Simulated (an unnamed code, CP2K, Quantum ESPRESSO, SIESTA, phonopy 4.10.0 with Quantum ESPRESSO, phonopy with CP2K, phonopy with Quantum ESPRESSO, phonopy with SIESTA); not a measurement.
Below: the phonon density of states against wavenumber of ZrB2, space group P6/mmm.

Method: DFT LDA, plane waves, GBRV ultrasoft pseudopotentials (phonopy 4.10.0 with Quantum ESPRESSO 7.5). Settings: X LDA, P GBRV ultrasoft, cutoff 40 Ry, smearing width 0.00735 Ry, 7×7×5 k-mesh, own relaxed cell on, 2×2×2 supercell, displacement 0.02 Å, n displaced cells 2.

Phonopy on the run's constants, 21x21x17 mesh, Gaussian sigma 6.0 cm-1. Phonon density of states against wavenumber; read off at these points; values in 1/cm⁻¹/cell:

| wavenumber (cm⁻¹) | B | Zr |
| --- | --- | --- |
| 0.0 | 8.9e-6 | 2.0e-5 |
| 25.0 | 5.7e-6 | 1.7e-5 |
| 50.0 | 4.3e-5 | 1.9e-4 |
| 75.0 | 1.1e-4 | 5.2e-4 |
| 100.0 | 1.9e-4 | 9.7e-4 |
| 125.0 | 2.4e-4 | 0.00143 |
| 150.0 | 3.5e-4 | 0.00250 |
| 175.0 | 4.9e-4 | 0.00455 |
| 200.0 | 6.3e-4 | 0.00906 |
| 225.0 | 8.2e-4 | 0.0288 |
| 234.8 | 9.0e-4 | 0.0506 |
| 250.0 | 2.9e-4 | 0.0346 |
| 275.0 | 3.1e-4 | 0.0249 |
| 300.0 | 2.5e-5 | 0.00358 |
| 325.0 | 0 | 0 |
| 350.0 | 0 | 0 |
| 375.0 | 0 | 0 |
| 400.0 | 3.8e-7 | 0 |
| 425.0 | 0.00102 | 2.5e-5 |
| 450.0 | 0.00381 | 2.5e-4 |
| 475.0 | 0.00844 | 7.2e-4 |
| 500.0 | 0.0134 | 8.9e-4 |
| 525.0 | 0.0257 | 7.2e-4 |
| 550.0 | 0.0314 | 4.4e-4 |
| 554.2 | 0.0316 | 4.1e-4 |
| 575.0 | 0.0235 | 1.3e-4 |
| 600.0 | 0.0194 | 7.4e-5 |
| 625.0 | 0.0125 | 4.0e-5 |
| 650.0 | 0.0054 | 3.0e-5 |
| 675.0 | 0.00824 | 4.0e-5 |
| 687.2 | 0.00944 | 5.0e-5 |
| 700.0 | 0.00730 | 3.6e-5 |
| 725.0 | 0.0106 | 4.1e-5 |
| 745.8 | 0.0327 | 1.2e-4 |
| 750.0 | 0.0301 | 1.0e-4 |
| 775.0 | 0.0204 | 3.5e-5 |
| 793.7 | 0.0247 | 2.0e-5 |
| 800.0 | 0.0178 | 1.0e-5 |
| 825.0 | 3.4e-6 | 0 |

Q: What are the main numbers here, and why do they look so?

The most distinct maxima of the phonon density of states (B) lie at 554, 687, 746 and 794 cm⁻¹, the highest at 746 cm⁻¹. The top quarter of the spectrum is 100 % motion of B, the lightest element.

Run time: 22 min on 4 threads of Arm Neoverse V1, shared host (Quantum ESPRESSO, forces on displaced supercells, LDA, ZrB2, 3 atoms in the unit cell, k-mesh 7×7×5, supercell 2×2×2).

[Hosts, paths, dates, database ids (printed as entryN), source tags and the programs' standing remarks are cut or masked in the printed files.]
